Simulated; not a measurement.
**Mo_B in BP (F-43m), charge +2**

Aim: the structure, spin and electronic states of Mo_B in BP (F-43m) with charge +2. The model is a cell of 54 host atoms with 1 B taken out and 1 Mo put in.

Calculated with an electronic-structure code; plane-wave PAW DFT, r2SCAN; relaxation and single points of a defect supercell at fixed charge in a uniform background.

## Step 1: Set-up

The cell holds 54 atoms: 26 B, 27 P and 1 Mo. Its edges and angles: a = 9.623 Å, b = 9.623 Å, c = 9.623 Å, α = 60.0°, β = 60.0°, γ = 60.0°. It derives from BP (space group F-43m). Nearest the centre at fractional (0.667, 0.333, 0.667): Mo47 at 0.00 Å, P22 at 1.96 Å, P40 at 1.96 Å, P24 at 1.96 Å, P28 at 1.96 Å, B41 at 3.21 Å, B35 at 3.21 Å, B29 at 3.21 Å. The cell carries charge +2.

Known beforehand: the electronic dielectric constant, 9.31, and the static one, 9.42, computed on the host (DFPT, PBEsol, on the r2SCAN cell), and a cell off the functional's own equilibrium shifts the ionic part.

The cell's shortest repeat is 9.6 Å.

Spin is on, and the cell's moment is fixed at 1 μB.

## Step 2: Geometry, r2SCAN

Random displacements of about 0.05 Å break the site symmetry at the start, so that the relaxation can reach a distorted minimum if there is one. Forces are taken on a 2×2×2 shifted mesh. The cell holds 2 electrons fewer than the neutral one, with a uniform background that keeps it neutral on the whole. The electron count is odd, so at least one spin is unpaired; this run locks the moment at 1 μB.

qp2_M1.relax/input.yaml

```yaml
crystal:
  lattice:
    - [0.0, 6.80455623, 6.80455623]
    - [6.80455623, 0.0, 6.80455623]
    - [6.80455623, 6.80455623, 0.0]
  atoms:
    - { symbol: B, position: [0.0, 0.0, 0.0] }
    - { symbol: P, position: [0.25, 0.25, 0.25] }
    - { symbol: B, position: [0.0, 0.0, 0.33333333] }
    - { symbol: P, position: [0.25, 0.25, 0.58333333] }
    - { symbol: B, position: [0.0, 0.0, 0.66666667] }
    - { symbol: P, position: [0.25, 0.25, 0.91666667] }
    - { symbol: B, position: [0.0, 0.33333333, 0.0] }
    - { symbol: P, position: [0.25, 0.58333333, 0.25] }
    - { symbol: B, position: [0.0, 0.33333333, 0.33333333] }
    - { symbol: P, position: [0.25, 0.58333333, 0.58333333] }
    - { symbol: B, position: [0.0, 0.33333333, 0.66666667] }
    - { symbol: P, position: [0.25, 0.58333333, 0.91666667] }
    - { symbol: B, position: [0.0, 0.66666667, 0.0] }
    - { symbol: P, position: [0.25, 0.91666667, 0.25] }
    - { symbol: B, position: [0.0, 0.66666667, 0.33333333] }
    - { symbol: P, position: [0.25, 0.91666667, 0.58333333] }
    - { symbol: B, position: [0.0, 0.66666667, 0.66666667] }
    - { symbol: P, position: [0.25, 0.91666667, 0.91666667] }
    - { symbol: B, position: [0.33333333, 0.0, 0.0] }
    - { symbol: P, position: [0.58333333, 0.25, 0.25] }
    - { symbol: B, position: [0.33333333, 0.0, 0.33333333] }
    - { symbol: P, position: [0.58333333, 0.25, 0.58333333] }
    - { symbol: B, position: [0.33333333, 0.0, 0.66666667] }
    - { symbol: P, position: [0.58333333, 0.25, 0.91666667] }
    - { symbol: B, position: [0.33333333, 0.33333333, 0.0] }
    - { symbol: P, position: [0.58333333, 0.58333333, 0.25] }
    - { symbol: B, position: [0.33333333, 0.33333333, 0.33333333] }
    - { symbol: P, position: [0.58333333, 0.58333333, 0.58333333] }
    - { symbol: B, position: [0.33333333, 0.33333333, 0.66666667] }
    - { symbol: P, position: [0.58333333, 0.58333333, 0.91666667] }
    - { symbol: B, position: [0.33333333, 0.66666667, 0.0] }
    - { symbol: P, position: [0.58333333, 0.91666667, 0.25] }
    - { symbol: B, position: [0.33333333, 0.66666667, 0.33333333] }
    - { symbol: P, position: [0.58333333, 0.91666667, 0.58333333] }
    - { symbol: B, position: [0.33333333, 0.66666667, 0.66666667] }
    - { symbol: P, position: [0.58333333, 0.91666667, 0.91666667] }
    - { symbol: B, position: [0.66666667, 0.0, 0.0] }
    - { symbol: P, position: [0.91666667, 0.25, 0.25] }
    - { symbol: B, position: [0.66666667, 0.0, 0.33333333] }
    - { symbol: P, position: [0.91666667, 0.25, 0.58333333] }
    - { symbol: B, position: [0.66666667, 0.0, 0.66666667] }
    - { symbol: P, position: [0.91666667, 0.25, 0.91666667] }
    - { symbol: B, position: [0.66666667, 0.33333333, 0.0] }
    - { symbol: P, position: [0.91666667, 0.58333333, 0.25] }
    - { symbol: B, position: [0.66666667, 0.33333333, 0.33333333] }
    - { symbol: P, position: [0.91666667, 0.58333333, 0.58333333] }
    - { symbol: Mo, position: [0.66666667, 0.33333333, 0.66666667], spin: 1.0 }
    - { symbol: P, position: [0.91666667, 0.58333333, 0.91666667] }
    - { symbol: B, position: [0.66666667, 0.66666667, 0.0] }
    - { symbol: P, position: [0.91666667, 0.91666667, 0.25] }
    - { symbol: B, position: [0.66666667, 0.66666667, 0.33333333] }
    - { symbol: P, position: [0.91666667, 0.91666667, 0.58333333] }
    - { symbol: B, position: [0.66666667, 0.66666667, 0.66666667] }
    - { symbol: P, position: [0.91666667, 0.91666667, 0.91666667] }
  host:
    repeats: [3, 3, 3]
    atoms:
      - { symbol: B, position: [0.0, 0.0, 0.0] }
      - { symbol: P, position: [0.75, 0.75, 0.75] }
total_charge: 2
basis:
  ecutwfc: 500
  xc_grid: 2
hamiltonian:
  xc: r2scan
  pseudopotentials: { kind: paw, paw: { folder: soft_1 } }
kpoints:
  mp_grid: { grid: [2, 2, 2], shift: [0.5, 0.5, 0.5] }
magnetization:
  spin_polarized: true
  initial_magnetization: 1
  spin_locking: { lock_magnetization: hard }
scf:
  occupations: { method: fixed }
  max_iter: 100
output:
  forces: true
  charged_corrections:
    epsilon: 9.31
    static_epsilon: 9.42
    defect_position: [0.666667, 0.333333, 0.666667]
relax:
  f_tol: 0.02
  max_steps: 80
  random_displacement: { amplitude: 0.05, seed: 271 }
checkpoint:
  write: "../qp2_M1.relax.run"
  compress: false
  write_wavefunctions: true
  write_every: 100000
```

Command:

```sh
$ dft run input.yaml --threads 4 --pin off --max-ram 7536MiB --backend cpu --events-out ev --progress --plain --runs-dir out
```

Numbers of over 12 decimals in the logs are rounded to 6 here.

The program printed:

```text
[... repeated set-up lines and file paths are left out, and long positions are rounded to six places ...]
Warning: This run holds its total moment fixed (magnetization.spin_locking.lock_magnetization: hard) and mixes its density by anderson or broyden (scf.mixing.algorithm, typed or taken by auto). [...]
Engine: dft, aarch64-unknown-linux-gnu
Pseudopotentials: kind: paw
Pseudopotential: B, paw, valence charge 3, recommended cutoff 500 eV (meta_gga), soft_1/B.paw
Pseudopotential: P, paw, valence charge 5, recommended cutoff 500 eV (meta_gga), soft_1/P.paw
Pseudopotential: Mo, paw, valence charge 14, recommended cutoff 500 eV (meta_gga), soft_1/Mo.paw
Functional definition: r2SCAN
  parameter k0 = 0.174
  parameter k1 = 0.065
  parameter a1 = 4.9479
  exchange = r2scan_x(k0 = k0, k1 = k1, a1 = a1)
  correlation = r2scan_c
Crystal: 54 atoms, lattice volume = 630.129 Å³
Basis set: ecut = 500 eV, 16049 PW (Γ), exchange–correlation on 144×144×144 points (8 copies of the dense FFT grid, shifted against one another)
Bands: 167, of which v1, the nominal top of the filled ones, is band 113 counted from 1 (112 counted from 0)
Symmetry: 1 space group operations
k-points: 4 of 8 (time reversal used)
Non-local potential: B, projectors of the file, l = 0: 2, l = 1: 2, l = 2: 1
Non-local potential: P, projectors of the file, l = 0: 2, l = 1: 2, l = 2: 1
Non-local potential: Mo, projectors of the file, l = 0: 3, l = 1: 2, l = 2: 2, l = 3: 1
PAW form: soft (Blöchl's): semilocal exchange-correlation on the pseudo side does not see the compensation charge
PAW frozen core: B, regenerated for the run's functional (the file was generated under x = pbe(κ = 0.804, μ = 0.219515), c = pbe(β = 0.066725))
PAW frozen core: P, regenerated for the run's functional (the file was generated under x = pbe(κ = 0.804, μ = 0.219515), c = pbe(β = 0.066725))
PAW frozen core: Mo, regenerated for the run's functional (the file was generated under x = pbe(κ = 0.804, μ = 0.219515), c = pbe(β = 0.066725))
PAW one-centre angular grid: B, 302 points (default); XC on 223 of its mesh's 2233 points in the sphere
PAW one-centre angular grid: P, 302 points (default); XC on 160 Gauss nodes
PAW one-centre angular grid: Mo, 590 points (default); XC on 160 Gauss nodes
Initial density: superposition of atomic densities (chi_scale 0.1, normalization cell)
Starting moments: Σ|m| = 1 μB on 1 of 54 sites
Initial wavefunctions: pseudopotential atomic-orbital guess
Functional: x = r2scan, c = r2scan; τ floored in thin density (d = 2e-4 eV/Å³)
SCF iter   1: F=—  HF=-29578.288246 eV  |F-HF|=—  |Δ(HF+E_count)|=         —  Δρ=4.30e-2 (↑4.19e-2 ↓4.30e-2)  dr2=5.18e1  dr2_τ=1.42e0  dr2_m=2.19e-1  M=1.000 μB ∫|m|=1.066 μB  β_m=1.20  ethr=3.10e-3  ⟨swp⟩=6.8  Hψ=5372  notcnv=0  defer=415
preconditioner: auto → Resta (q_TF=auto, 2.298 Å⁻¹)  ε∞=4.6  [insulator: Δε(μ)=0.109 eV  Ē_g=11.434 eV  n_scr=136 (ndim 8)  ℏωp=21.8 eV  f_vac=0.000  ε∞_Penn≈4.6]
spin=Collinear: Resta preconditioning applied to the charge; magnetization (m = ρ↑ − ρ↓) channel mixes plain (no charge-response kernel on spin).
SCF iter   2: F=—  HF=-29571.747864 eV  |F-HF|=—  |Δ(HF+E_count)|=    6.54e0  Δρ=2.99e-2 (↑2.95e-2 ↓2.99e-2)  dr2=2.19e1  dr2_τ=9.59e-2  dr2_m=1.46e-2  M=1.000 μB ∫|m|=1.112 μB  β_m=1.20  ethr=3.10e-3  ⟨swp⟩=2.9  Hψ=2074  notcnv=0  defer=415  κ⁻¹=1.0e0(r=1)
SCF iter   3: F=—  HF=-29569.420499 eV  |F-HF|=—  |Δ(HF+E_count)|=    2.33e0  Δρ=1.71e-2 (↑1.70e-2 ↓1.71e-2)  dr2=7.09e0  dr2_τ=4.84e-2  dr2_m=2.18e-3  M=1.000 μB ∫|m|=1.299 μB  β_m=1.20  ethr=3.10e-3  ⟨swp⟩=2.4  Hψ=1680  notcnv=0  defer=420  κ⁻¹=3.0e-1(r=2)
SCF iter   4: F=—  HF=-29568.679523 eV  |F-HF|=—  |Δ(HF+E_count)|=   7.41e-1  Δρ=5.51e-3 (↑5.51e-3 ↓5.45e-3)  dr2=7.98e-1  dr2_τ=2.60e-3  dr2_m=1.66e-3  M=1.000 μB ∫|m|=1.405 μB  β_m=1.20  ethr=3.10e-3  ⟨swp⟩=2.8  Hψ=1943  notcnv=0  defer=420  κ⁻¹=1.1e-2(r=3)
SCF iter   5: F=—  HF=-29568.665950 eV  |F-HF|=—  |Δ(HF+E_count)|=   1.36e-2  Δρ=2.53e-3 (↑2.53e-3 ↓2.50e-3)  dr2=1.81e-1  dr2_τ=5.11e-4  dr2_m=1.01e-4  M=1.000 μB ∫|m|=1.248 μB  β_m=1.20  ethr=3.55e-4  ⟨swp⟩=2.8  Hψ=1466  notcnv=0  defer=420  κ⁻¹=4.3e-3(r=4)
SCF iter   6: F=—  HF=-29568.669448 eV  |F-HF|=—  |Δ(HF+E_count)|=   3.50e-3  Δρ=8.60e-4 (↑8.60e-4 ↓8.12e-4)  dr2=9.70e-3  dr2_τ=2.65e-4  dr2_m=2.47e-4  M=1.000 μB ∫|m|=1.189 μB  β_m=1.20  ethr=8.05e-5  ⟨swp⟩=2.9  Hψ=1874  notcnv=0  defer=420  κ⁻¹=3.8e-4(r=5)
SCF iter   7: F=—  HF=-29568.673299 eV  |F-HF|=—  |Δ(HF+E_count)|=   3.85e-3  Δρ=5.44e-4 (↑5.39e-4 ↓5.44e-4)  dr2=3.80e-3  dr2_τ=1.09e-4  dr2_m=1.08e-5  M=1.000 μB ∫|m|=1.215 μB  β_m=1.20  ethr=4.31e-6  ⟨swp⟩=2.6  Hψ=1984  notcnv=0  defer=420  κ⁻¹=5.4e-5(r=6)
SCF iter   8: F=—  HF=-29568.675369 eV  |F-HF|=—  |Δ(HF+E_count)|=   2.07e-3  Δρ=1.65e-4 (↑1.44e-4 ↓1.65e-4)  dr2=3.04e-4  dr2_τ=7.58e-6  dr2_m=1.92e-5  M=1.000 μB ∫|m|=1.239 μB  β_m=1.20  ethr=1.69e-6  ⟨swp⟩=2.0  Hψ=1866  notcnv=0  defer=420  κ⁻¹=8.7e-6(r=7)
SCF iter   9: F=—  HF=-29568.675636 eV  |F-HF|=—  |Δ(HF+E_count)|=   2.67e-4  Δρ=6.07e-5 (↑6.07e-5 ↓6.05e-5)  dr2=5.59e-5  dr2_τ=8.05e-7  dr2_m=4.46e-6  M=1.000 μB ∫|m|=1.230 μB  β_m=1.20  ethr=1.35e-7  ⟨swp⟩=2.6  Hψ=1854  notcnv=0  defer=420  κ⁻¹=2.1e-6(r=8)
SCF iter  10: F=—  HF=-29568.675670 eV  |F-HF|=—  |Δ(HF+E_count)|=   3.38e-5  Δρ=2.11e-5 (↑2.11e-5 ↓2.09e-5)  dr2=7.77e-6  dr2_τ=1.41e-7  dr2_m=3.33e-7  M=1.000 μB ∫|m|=1.222 μB  β_m=1.20  ethr=4.44e-9  ⟨swp⟩=3.1  Hψ=4501  notcnv=0  κ⁻¹=4.3e-7(r=8)
SCF iter  11: F=—  HF=-29568.675670 eV  |F-HF|=—  |Δ(HF+E_count)|=   2.69e-7  Δρ=9.52e-6 (↑7.85e-6 ↓9.52e-6)  dr2=1.14e-6  dr2_τ=5.44e-8  dr2_m=8.25e-8  M=1.000 μB ∫|m|=1.222 μB  β_m=1.20  ethr=3.45e-9  ⟨swp⟩=4.0  Hψ=3535  notcnv=0  κ⁻¹=2.5e-7(r=8)
SCF iter  12: F=-29568.675670 eV  HF=-29568.675670 eV  |F-HF|=1.47e-8  |Δ(HF+E_count)|=   7.37e-8  Δρ=3.67e-6 (↑3.67e-6 ↓3.28e-6)  dr2=1.74e-7  dr2_τ=1.15e-8  dr2_m=8.54e-9  M=1.000 μB ∫|m|=1.223 μB  ethr=5.06e-10  ⟨swp⟩=3.5  Hψ=3174  notcnv=0
SCF 1 converged in 12 iterations: F = -29568.675670 eV  dr2 = 1.74e-7
  greatest PAW one-centre occupation: 1.000 electrons in one spin orbital (limit 2), on the Mo atom at site 46 (counted from 0), in its partial waves of l = 1
relax step   1: F+E_penalty+E_count = -29568.67567009 eV  Δ(F+E_penalty+E_count) = +0.000e0 eV  max|allowed force component| = 8.393e0 eV/Å  Δτ_max = 0.0000 Å  (12 SCF iters, dr2 threshold 1.00e-5 eV, accepted)
[... the SCF cycles and remarks between the steps are left out from here to the last step ...]
[...]
SCF iter   3: F=—  HF=-29576.001904 eV  |F-HF|=—  |Δ(HF+E_count)|=   1.07e-5  Δρ=5.62e-5 (↑5.62e-5 ↓5.59e-5)  dr2=6.14e-5  dr2_τ=2.33e-7  dr2_m=2.83e-8  M=1.000 μB ∫|m|=2.087 μB  β_m=1.20  ethr=7.69e-8  ⟨swp⟩=2.5  Hψ=1841  notcnv=0  defer=420  κ⁻¹=1.4e-1(r=2)
SCF iter   4: F=—  HF=-29576.001667 eV  |F-HF|=—  |Δ(HF+E_count)|=   2.38e-4  Δρ=1.80e-5 (↑1.67e-5 ↓1.80e-5)  dr2=5.61e-6  dr2_τ=3.96e-8  dr2_m=1.15e-7  M=1.000 μB ∫|m|=2.086 μB  β_m=1.20  ethr=2.73e-8  ⟨swp⟩=2.0  Hψ=1514  notcnv=0  defer=420  κ⁻¹=8.7e-3(r=3)
SCF iter   5: F=—  HF=-29576.001668 eV  |F-HF|=—  |Δ(HF+E_count)|=   9.93e-7  Δρ=9.47e-6 (↑9.40e-6 ↓9.47e-6)  dr2=1.80e-6  dr2_τ=5.88e-9  dr2_m=4.92e-9  M=1.000 μB ∫|m|=2.086 μB  β_m=1.20  ethr=2.49e-9  ⟨swp⟩=2.0  Hψ=1837  notcnv=0  defer=420  κ⁻¹=3.1e-3(r=4)
SCF iter   6: F=—  HF=-29576.001668 eV  |F-HF|=—  |Δ(HF+E_count)|=   2.55e-7  Δρ=3.55e-6 (↑3.55e-6 ↓3.52e-6)  dr2=2.12e-7  dr2_τ=2.17e-9  dr2_m=1.11e-8  M=1.000 μB ∫|m|=2.086 μB  β_m=1.20  ethr=8.02e-10  ⟨swp⟩=2.0  Hψ=1846  notcnv=0  defer=420  κ⁻¹=5.3e-4(r=5)
SCF iter   7: F=—  HF=-29576.001668 eV  |F-HF|=—  |Δ(HF+E_count)|=   1.11e-7  Δρ=1.50e-6 (↑1.50e-6 ↓1.44e-6)  dr2=4.49e-8  dr2_τ=3.35e-10  dr2_m=1.56e-9  M=1.000 μB ∫|m|=2.086 μB  β_m=1.20  ethr=4.44e-11  ⟨swp⟩=4.4  Hψ=3563  notcnv=0  κ⁻¹=6.4e-5(r=6)
SCF iter   8: F=-29576.001668 eV  HF=-29576.001668 eV  |F-HF|=2.52e-9  |Δ(HF+E_count)|=   1.66e-8  Δρ=8.48e-7 (↑8.34e-7 ↓8.48e-7)  dr2=1.47e-8  dr2_τ=9.56e-11  dr2_m=1.01e-10  M=1.000 μB ∫|m|=2.086 μB  ethr=1.99e-11  ⟨swp⟩=4.0  Hψ=3237  notcnv=0
SCF 5 converged in 8 iterations: F = -29576.001668 eV  dr2 = 1.47e-8
relax step   5: F+E_penalty+E_count = -29576.00166791 eV  Δ(F+E_penalty+E_count) = -8.344e-4 eV  max|allowed force component| = 1.369e-2 eV/Å  Δτ_max = 0.0026 Å  (8 SCF iters, accepted)
NSCF: frozen V_eff on 4 k-points
the band table was solved once a step of the walk had ended and its energy, with any forces and stress, was formed, with the checks that follow a solve (8216 applications of the Hamiltonian). They found nothing against the state; [...]
iter 1 solved again at ethr=6.52e-12 eV; its pass at ethr=3.10e-3 eV (dr2=1.47e-8 eV) is discarded
SCF iter   1: F=—  HF=-29576.001668 eV  |F-HF|=—  |Δ(HF+E_count)|=         —  Δρ=8.47e-7 (↑8.33e-7 ↓8.47e-7)  dr2=1.47e-8  dr2_τ=9.55e-11  dr2_m=1.01e-10  M=1.000 μB ∫|m|=2.086 μB  β_m=1.20  ethr=6.52e-12  ⟨swp⟩=1.0  Hψ=3736  notcnv=0
SCF iter   2: F=-29576.001668 eV  HF=-29576.001668 eV  |F-HF|=2.51e-9  |Δ(HF+E_count)|=   2.12e-9  Δρ=6.20e-7 (↑6.07e-7 ↓6.20e-7)  dr2=7.66e-9  dr2_τ=3.96e-11  dr2_m=5.22e-12  M=1.000 μB ∫|m|=2.086 μB  ethr=6.51e-12  ⟨swp⟩=2.2  Hψ=2270  notcnv=0
SCF 6 converged in 2 iterations: F = -29576.001668 eV  dr2 = 7.66e-9
NSCF: frozen V_eff on 4 k-points
the band table was solved once a step of the walk had ended and its energy, with any forces and stress, was formed, with the checks that follow a solve (4999 applications of the Hamiltonian). They found nothing against the state; [...]
SCF converged after 2 iterations
Stability not checked: this state was not tested for a lower state beside it, because the mixer in use, unlike msr1, does not test its closes by its own steps (another_mixer; see scf.mixing.algorithm and scf.lower_state_search)
Magnetization: 1.0000 μB (113.0000 up, 112.0000 down)
Absolute magnetization: 2.0932 μB (∫|ρ↑−ρ↓|, with the PAW one-centre terms)
Spin contamination: 0.4933 ħ² per cell (⟨S²⟩ above its minimum at these occupations)
Per-site moments (μB) at R_I (Å): [(-0.00699354, 0.806257), (-0.0059017, 0.801650), (-0.00658814, 0.806468), [... 51 left out ...]
Free energy (F): -29576.001668 eV
Harris-Foulkes:  -29576.001668 eV  (|F-HF|=2.51e-9)
Internal energy: -29576.001668 eV  (E = F + TS)
E sigma→0 (E₀):  -29576.001668 eV
Fermi energy:    9.245178 (↑ 9.235255, ↓ 9.255100) eV
--- Per-component energies (eV) ---
  E_band       = 354.163484
  E_kinetic    = 3620.160960
  E_local      = -3200.149417  (includes V_loc(G=0)·N_el)
  E_nonlocal   = 1192.700328
  E_hartree    = 1079.009880
  E_xc         = -2864.880940
  E_vxc        = -3125.927483  (∫ρ·V_xc dr)
  E_paw        = -20582.179881  (= ΣΔE_a)
  E_vpaw       = -437.412434  (= ΣTr[D̂ρ^β])
  E_aug_tail   = 0.000030  (compensation charges beyond the density's cutoff)
  E_vtau       = 146.771959  (kinetic-family band-sum trace: ∫τ·v_τ [+ j·A + Jᵃ·Aᵃ] dr)
  E_ewald      = -8817.509189
  E_core_change = -3.153439  (= ΣΔE_core)
  E_smearing   = -0.000000  (= −TS)
  E_closure    = 0.000000  (closes the sum)
  E_deformation_potential = 33.489350  (in the stress; not in F)
  Σ components = -29576.001668   (vs F -29576.001668, Δ=0.00e0)
--- Forces (eV/Å), atoms counted from 1 ---
  atom   1  B     -0.00009999     0.00431094    -0.00026159
  atom   2  P      0.00393607     0.00998553    -0.00909652
  [... 19 atoms left out ...]
  atom  22  P     -0.00213561    -0.00048151    -0.00204456
  [... 1 atom left out ...]
  atom  24  P     -0.00616190     0.01202829    -0.00500911
  atom  25  B     -0.00647421    -0.01285363     0.00475325
  [... 2 atoms left out ...]
  atom  28  P      0.00347021    -0.00530886    -0.00791198
  atom  29  B     -0.00511784    -0.00013441    -0.00068267
  [... 5 atoms left out ...]
  atom  35  B      0.00077593    -0.00067292     0.00749773
  [... 4 atoms left out ...]
  atom  40  P      0.00488487     0.01212518    -0.00585916
  atom  41  B     -0.00306929     0.00103470     0.00214477
  [... 3 atoms left out ...]
  atom  45  B      0.00051452    -0.00493721    -0.00346363
  [... 1 atom left out ...]
  atom  47  Mo    -0.00220457    -0.00631300     0.01084977
  [... 7 atoms left out ...]
  max |Σ_I F_I| component: 2.34e-3 eV/Å
--- Charged-cell corrections in eV (Makov–Payne, q = +2.000 e, ε = 9.420) ---
  F (periodic)     = -29576.001668  (uncorrected; the corrections below are reported, never added to it)
  E_corr1          = +1.029977  (monopole, q²α_M/2εL)
  F Makov-Payne    = -29574.971691  (F + E_corr1; no measured alignment; for a localised charge, not one spread in a band: unchecked)
  no potential alignment in this run, which stands beside a crystal: run the host's input off dft write-host-input, and read the two finished runs by dft place-levels (neither reads a slab, a wire or a sheet, whose cell leaves a vacuum)
--- Band table (eV; the first three rows and the last of 8) ---
  k-point 0 ↑: bands = ["-53.3722", "-26.9971", "-26.9969", "-26.9643", [... 159 left out ...] "16.0069", "16.0077", "16.3509", "16.3546"]
  k-point 1 ↑: bands = ["-53.3722", "-26.9971", "-26.9969", "-26.9643", [... 159 left out ...] "15.9502", "16.0054", "16.0613", "16.1807"]
  [... further k-points left out ...]
--- Relaxed structure (5 steps of the walk, 5 accepted, 0 SCFs on fresh bases) ---
  F+E_penalty+E_count = -29576.00166791 eV   max|allowed force component| = 1.369e-2 eV/Å
  atoms:
    - { symbol: B, position: [0.000884, -0.000275, -0.000631] }
    - { symbol: P, position: [0.250862, 0.250396, 0.249070] }
    [... 19 atoms left out ...]
    - { symbol: P, position: [0.569982, 0.236430, 0.568324] }
    [... 1 atom left out ...]
    - { symbol: P, position: [0.573150, 0.239760, 0.950548] }
    - { symbol: B, position: [0.327642, 0.335262, 0.001804] }
    [... 2 atoms left out ...]
    - { symbol: P, position: [0.573432, 0.618424, 0.571594] }
    - { symbol: B, position: [0.326950, 0.335050, 0.667206] }
    [... 5 atoms left out ...]
    - { symbol: B, position: [0.327732, 0.669633, 0.667344] }
    [... 4 atoms left out ...]
    - { symbol: P, position: [0.952108, 0.239788, 0.571472] }
    - { symbol: B, position: [0.668796, -0.006837, 0.667244] }
    [... 3 atoms left out ...]
    - { symbol: B, position: [0.668762, 0.335005, 0.325452] }
    [... 1 atom left out ...]
    - { symbol: Mo, position: [0.665076, 0.331328, 0.663631] }
    [... 7 atoms left out ...]
```

It took 6.5 min on 4 threads of Arm Neoverse V1, shared host; peak memory 3.7 GiB.

Step by step:

```csv
step,energy less that of the first step (eV),largest force component (eV/Å)
1,0.0000,8.3933
2,-5.9794,2.3033
3,-7.2768,0.4332
4,-7.3252,0.0450
5,-7.3260,0.0137
```

The atoms that moved most (Å, from the sites as typed, ahead of the random displacement, the mean shift of all atoms taken out):

```csv
atom,dx,dy,dz,length
P22,-0.189,-0.189,-0.189,0.327
P24,0.167,0.165,-0.145,0.276
P40,-0.145,0.164,0.166,0.275
P28,0.165,-0.143,0.166,0.274
B41,-0.037,0.022,-0.038,0.057
B29,0.021,-0.036,-0.037,0.056
B53,0.034,0.028,0.034,0.055
B45,-0.037,-0.035,0.020,0.055
```

The largest force component ends at 0.0137 eV/Å, within the tolerance of 0.02 eV/Å. The energy fell by 7.33 eV, counted from the randomly displaced start.

Neighbours of Mo47 at the end:

```csv
atom,distance (Å)
P22,2.242
P24,2.255
P40,2.256
P28,2.257
B29,3.219
B45,3.219
B41,3.219
B37,3.250
B5,3.251
B25,3.251
B35,3.251
B9,3.252
B51,3.252
B43,3.296
B11,3.297
B53,3.297
```

[end of part 1 of 2]

[Logs are printed without paths, hosts, clocks, repeated set-up lines and the standing remarks that a program may print on its own settings, such as how far it seeks lower states.]

[Hosts, paths, dates, database ids (printed as entryN), source tags and the programs' standing remarks are cut or masked in the printed files.]

[A defect's name tells the site on which it was built; relaxed atoms can leave that site.]

[For some hosts the program warned that the k-mesh of the response run may be too coarse for force constants and the static dielectric constant; such warnings are not shown here.]
